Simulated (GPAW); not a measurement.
# HgS (Metacinnabar): convergence and level of theory in optics

Settings are changed, step by step, from a base run on HgS (Metacinnabar).

Calculated with GPAW 26.7.0; DFT, PBE, plane-wave PAW (GPAW data sets), scalar-relativistic, RPA, optical limit.

## (1) Set-up

The structure is cubic, space group F-43m (No. 216). The conventional cell has a = 5.852 Å, b = 5.852 Å, c = 5.852 Å, α = 90.00°, β = 90.00°, γ = 90.00°. Nearest to Hg lie 4 S at 2.53 Å. Nearest to S lie 4 Hg at 2.53 Å. Farther neighbours and most contacts between anions are not listed.

As a file:

```
Hg S
1.0
     0.00000    2.92585    2.92585
     2.92585    0.00000    2.92585
     2.92585    2.92585    0.00000
Hg S
1 1
Direct
  0.00000 0.00000 0.00000
  0.75000 0.75000 0.75000
```

## (2) Ground state

The self-consistent density comes first; it also tells whether there is a gap, which decides the occupations and the need for a Drude term.

This step: DFT, PBE, plane-wave PAW (GPAW data sets), scalar-relativistic, ground state (GPAW 26.7.0).

The input, gs.py:

```python
from ase import Atoms
from ase.dft.bandgap import bandgap
from gpaw import GPAW, PW, FermiDirac

atoms = Atoms(['Hg', 'S'],
              cell=[[0.000000000000, 2.925850000000, 2.925850000000],
                    [2.925850000000, 0.000000000000, 2.925850000000],
                    [2.925850000000, 2.925850000000, 0.000000000000]],
              scaled_positions=[[0.000000000000, 0.000000000000, 0.000000000000],
                                [0.750000000000, 0.750000000000, 0.750000000000]],
              pbc=[True, True, True])
atoms.calc = GPAW(mode=PW(500), xc='PBE', kpts={'size': (7, 7, 7), 'gamma': True},
                  occupations=FermiDirac(0.05), maxiter=150, txt='gs.txt')
print('energy (eV)', atoms.get_potential_energy())
print('Fermi level (eV)', atoms.calc.get_fermi_level())
print('valence electrons', atoms.calc.get_number_of_electrons())
print('gap (eV)', bandgap(atoms.calc, output=None)[0])
print('direct gap (eV)', bandgap(atoms.calc, direct=True, output=None)[0])
atoms.calc.write('gs.gpw')
```

Started as:

```bash
> OMP_NUM_THREADS=1 python gs.py
```

Numbers of over 12 decimals in the logs are rounded to 6 here.

Output:

```text
__  _  _
 | _ |_)|_||  |
 |__||  | ||/\| - 26.7.0

Versions:
  Python: 3.12.14
  ASE:    3.29.0
  Numpy:  2.5.5
  Scipy:  1.18.1
  Libxc:  7.0.0

Input parameters:
  mode=PW(ecut=500.0),
  kpts=MonkhorstPack(size=(7, 7, 7), gamma=True),
  maxiter=150,
  occupations=Occupations(name='fermi-dirac', width=0.05, fixmagmom=False),
  xc=XC(name='PBE')

Diagonalizing LCAO Hamiltonian
Converting LCAO to pw mode

[...]
| band index |      eig [eV] | occ [0-2] |
|          0 |       -58.388 |     2.000 |
|        ... |               |           |
|          5 |        -2.788 |     2.000 |
|          6 |        -2.788 |     2.000 |
[...]
|         14 |        10.424 |     0.000 |
|         15 |        10.424 |     0.000 |

No gap
No difference between direct/indirect transitions

--- standard output ---
energy (eV) -5.305449
Fermi level (eV) 4.454055
valence electrons 24.0
gap (eV) 0.0
direct gap (eV) 0.0
[key lines of the parts left out:]
Converged in 10 steps
Free energy:      -5.305833
dipole moment: (-17.278249, -17.278249, -17.278249)  # |e|*Ang
```

It took 8.9 s on 1 thread of Arm Neoverse V2, shared host; peak memory 0.15 GiB.

Read-outs, printed or worked out from the files:

```
energy       : -5.305 eV
Fermi energy : 4.454 eV
electrons    : 24
```

There are states at the Fermi level within the smearing, so the occupations stay smeared and the carriers get a Drude term.

## (3) Bands for the response

The response needs many more empty bands than the density does.

This step: DFT, PBE, plane-wave PAW (GPAW data sets), scalar-relativistic, bands at fixed density (GPAW 26.7.0).

The input, nscf.py:

```python
from ase.dft.bandgap import bandgap
from gpaw import GPAW, FermiDirac

calc = GPAW('gs.gpw').fixed_density(kpts={'size': (10, 10, 10), 'gamma': True}, nbands=44, convergence={'bands': 38},
                                    occupations=FermiDirac(0.05), txt='nscf.txt')
print('gap (eV)', bandgap(calc, output=None)[0])
print('direct gap (eV)', bandgap(calc, direct=True, output=None)[0])
print('top band over the Fermi level (eV)', min(calc.get_eigenvalues(kpt=k)[37] for k in range(len(calc.get_ibz_k_points()))) - calc.get_fermi_level())
calc.write('full.gpw', mode='all')
```

Started as:

```bash
> OMP_NUM_THREADS=1 python nscf.py
```

Output:

```text
Diagonalizing LCAO Hamiltonian
Converting LCAO to pw mode
convergence criteria:
- Maximum integral of absolute [eigenst]ate change: 4e-08 eV^2 / valence electron
maximum number of iterations: 150

SCF iterations
|iter     |      energy | eigst |  dens |
|iter:   1||             | +3.48 |       |
|iter:   2||             | +2.04 |       |
|iter:   3||             | +1.03 |       |
[...]
|iter:  11||             | -6.04 |       |
|iter:  12||             | -6.83 |       |
|iter:  13||             | -7.48c|       |
SCF steps: 13
  __  _  _
 | _ |_)|_||  |
 |__||  | ||/\| - 26.7.0

Versions:
  Python: 3.12.14
  ASE:    3.29.0
  Numpy:  2.5.5
  Scipy:  1.18.1
  Libxc:  7.0.0

Input parameters:
  mode=PW(ecut=500.0),
  convergence={'bands': 38},
  gpts=array([24, 24, 24]),
  kpts=MonkhorstPack(size=(10, 10, 10), gamma=True),
  maxiter=150,
  nbands=44,
  occupations=Occupations(name='fermi-dirac', width=0.05, fixmagmom=False),
  parallel={},
  xc=XC(name='PBE')

--- standard output ---
gap (eV) 0.0
direct gap (eV) 0.0
top band over the Fermi level (eV) 31.328041
```

It took 60 s on 1 thread; peak memory 0.2 GiB.

## (4) Dielectric function, RPA

Transitions between filled and empty bands, summed over the zone, give the optical response, so mesh, band count and broadening shape it.

The induced potential is part of this response.

This step: DFT, PBE, plane-wave PAW (GPAW data sets), scalar-relativistic, RPA, optical limit (GPAW 26.7.0).

The input, df.py:

```python
from gpaw.response.df import DielectricFunction

df = DielectricFunction('full.gpw', frequencies={'type': 'nonlinear', 'domega0': 0.03, 'omega2': 8},
                        ecut=60,
                        eta=0.15,
                        nbands=38,
                        rate=0.1,
                        txt='df.txt')
for direction in ['x']:
    df.get_dielectric_function(xc='RPA', direction=direction, filename=f'df_{direction}.csv')
```

Started as:

```bash
> OMP_NUM_THREADS=1 python df.py
```

Output:

```text
Using integrator: PointIntegrator
NonLinearFrequencyDescriptor(from 0.000 to 99.342 eV, 540 points)
Nonperiodic BCs:  [False False False]
Using integrator: PointIntegrator
NonLinearFrequencyDescriptor(from 0.000 to 99.342 eV, 540 points)
Nonperiodic BCs:  [False False False]
Using integrator: PointIntegrator

Calculating chi0 body with:
    Ground state adapter containing:
    Number of spins: 1
    Number of kpoints: 1000
    Number of irreducible kpoints: 47
    Number of completely occupied states: 9
    Number of partially occupied states: 13

[...]
Integral kind: spectral function wings

Calculating drude chi0 with:
    Number of frequency points:540
    Plasma frequency decay rate: 0.1 eV

    Ground state adapter containing:
    Number of spins: 1
    Number of kpoints: 1000
    Number of irreducible kpoints: 47
    Number of completely occupied states: 9
    Number of partially occupied states: 13

Symmetries of q_c:
    Direct symmetries (Uq -> q): 24
    Indirect symmetries (TUq -> q): 24
In total 48 allowed symmetries.

47 groups of equivalent kpoints. 95.3% reduction.

Integral kind: intraband
Plasma frequency:
[[0.31+0.j 0.  +0.j 0.  +0.j]
 [0.  +0.j 0.31+0.j 0.  +0.j]
 [0.  +0.j 0.  +0.j 0.31+0.j]]
```

Elapsed: 12 s, on 1 thread; peak memory 0.31 GiB.

The Im ε, E ∥ x has structure finer than the step of the table below, so its rows give means over 0.5 eV, whole bins alone (the curve runs from 0.305 to 21.9 eV). Peaks (eV: height): 0.78: 7.12, 2.17: 6.23, 2.78: 7.40, 3.22: 6.66, 5.08: 5.23, 5.66: 7.25, 7.04: 5.58.

Sum at mesh points, not converged in k. Im ε, E ∥ x against photon energy; means over each step:

photon energy (eV), Im ε, E ∥ x and a bar:
```
      1.0       4.33 ####################
      1.5       4.03 ##################
      2.0       4.79 ######################
      2.5       5.20 ########################
      3.0       6.31 ##############################
      3.5       5.35 #########################
      4.0       4.55 #####################
      4.5       3.75 #################
      5.0       4.66 ######################
      5.5       5.79 ###########################
      6.0       5.79 ###########################
      6.5       4.26 ####################
      7.0       5.10 ########################
      7.5       4.98 #######################
      8.0       4.50 #####################
      8.5       3.62 ################
      9.0       2.65 ###########
      9.5       2.28 #########
     10.0       2.18 #########
     10.5       2.22 #########
     11.0       1.61 ######
     11.5       1.48 #####
     12.0       1.27 ####
     12.5       1.24 ####
     13.0       1.32 #####
     13.5       1.29 ####
     14.0       0.98 ###
     14.5       0.87 ##
     15.0       0.66 #
     15.5       0.56 #
     16.0       0.54 #
     16.5       0.55 #
     17.0       0.52 
     17.5       0.53 #
     18.0       0.64 #
     18.5       0.72 ##
     19.0       0.68 #
     19.5       0.53 
     20.0       0.47 
     20.5       0.43 
     21.0       0.43 
     21.5       0.43
```

## (5) ALDA kernel

The adiabatic LDA kernel adds short-range exchange and correlation to the response; in crystals it binds no excitons.

This step: DFT, PBE, plane-wave PAW (GPAW data sets), scalar-relativistic, linear-response TDDFT with the ALDA kernel, optical limit (GPAW 26.7.0).

df.py: that of step 4 with these lines changed.

```diff
@@ -9,2 +9,2 @@
 for direction in ['x']:
-    df.get_dielectric_function(xc='RPA', direction=direction, filename=f'df_{direction}.csv')
+    df.get_dielectric_function(xc='ALDA', direction=direction, filename=f'df_{direction}.csv')
```

Started as:

```bash
> OMP_NUM_THREADS=1 python df.py
```

Output:

```text
Using integrator: PointIntegrator
NonLinearFrequencyDescriptor(from 0.000 to 99.342 eV, 540 points)
Nonperiodic BCs:  [False False False]
Using integrator: PointIntegrator
NonLinearFrequencyDescriptor(from 0.000 to 99.342 eV, 540 points)
Nonperiodic BCs:  [False False False]
Using integrator: PointIntegrator

Calculating chi0 body with:
    Ground state adapter containing:
    Number of spins: 1
    Number of kpoints: 1000
    Number of irreducible kpoints: 47
    Number of completely occupied states: 9
    Number of partially occupied states: 13

[...]
Integral kind: spectral function wings

Calculating drude chi0 with:
    Number of frequency points:540
    Plasma frequency decay rate: 0.1 eV

    Ground state adapter containing:
    Number of spins: 1
    Number of kpoints: 1000
    Number of irreducible kpoints: 47
    Number of completely occupied states: 9
    Number of partially occupied states: 13

Symmetries of q_c:
    Direct symmetries (Uq -> q): 24
    Indirect symmetries (TUq -> q): 24
In total 48 allowed symmetries.

47 groups of equivalent kpoints. 95.3% reduction.

Integral kind: intraband
Plasma frequency:
[[0.31+0.j 0.  +0.j 0.  +0.j]
 [0.  +0.j 0.31+0.j 0.  +0.j]
 [0.  +0.j 0.  +0.j 0.31+0.j]]
```

Run time: 14 s. Hardware: 1 thread; peak memory 0.74 GiB.

The Im ε has structure finer than the step of the table below, so its rows give means over 0.5 eV, whole bins alone (the curve runs from 0.305 to 21.9 eV). Peaks (eV: height): base run 0.78: 7.12, 2.17: 6.23, 2.78: 7.40, 3.22: 6.66, 5.08: 5.23, 5.66: 7.25, 7.04: 5.58; ALDA kernel 0.78: 7.29, 2.17: 6.58, 2.74: 7.91, 3.22: 7.03, 5.03: 5.39, 5.66: 7.47, 7.04: 5.95.

The runs together. Im ε against photon energy; means over each step:

```
photon energy (eV)  base run  ALDA kernel
               1.0      4.33         4.45
               1.5      4.03         4.22
               2.0      4.79         5.09
               2.5      5.20         5.58
               3.0      6.31         6.68
               3.5      5.35         5.55
               4.0      4.55         4.74
               4.5      3.75         3.89
               5.0      4.66         4.84
               5.5      5.79         6.04
               6.0      5.79         5.77
               6.5      4.26         4.35
               7.0      5.10         5.45
               7.5      4.98         5.16
               8.0      4.50         4.63
               8.5      3.62         3.67
               9.0      2.65         2.76
               9.5      2.28         2.46
              10.0      2.18         2.32
              10.5      2.22         2.14
              11.0      1.61         1.60
              11.5      1.48         1.52
              12.0      1.27         1.31
              12.5      1.24         1.29
              13.0      1.32         1.38
              13.5      1.29         1.30
              14.0     0.981        0.950
              14.5     0.874        0.849
              15.0     0.662        0.639
              15.5     0.562        0.564
              16.0     0.538        0.556
              16.5     0.547        0.573
              17.0     0.522        0.537
              17.5     0.530        0.546
              18.0     0.639        0.664
              18.5     0.724        0.759
              19.0     0.684        0.675
              19.5     0.527        0.527
              20.0     0.465        0.468
              20.5     0.434        0.439
              21.0     0.431        0.441
              21.5     0.429        0.439
```

## (6) Outcome

The carriers' damping of 0.1 eV is typed, not computed; it shapes the response at the lowest energies. Spin-orbit coupling is left out although heavy atoms are present. In this version of GPAW the matrix elements of the optical limit are incomplete, which can lower ε − 1 by up to a tenth where first-row anions or d states rule, and shift it by more in d metals. GPAW's carrier term has the form −ωp²/(ω + i·rate)², which damps like twice the rate and fails at low energy, so the curves leave the lowest energies out. In the base run the sum runs over mesh points 0.19 Å⁻¹ apart with no interpolation, so peaks are partly noise of the mesh, and the Drude plasma energy, a sum over the Fermi surface, isn't converged.

[Machine, clock and banner lines and Python warnings are left out of the logs.]

[Logs are printed without paths, hosts, clocks, repeated set-up lines and the standing remarks that a program may print on its own settings, such as how far it seeks lower states.]

[Hosts, paths, dates, database ids (printed as entryN), source tags and the programs' standing remarks are cut or masked in the printed files.]
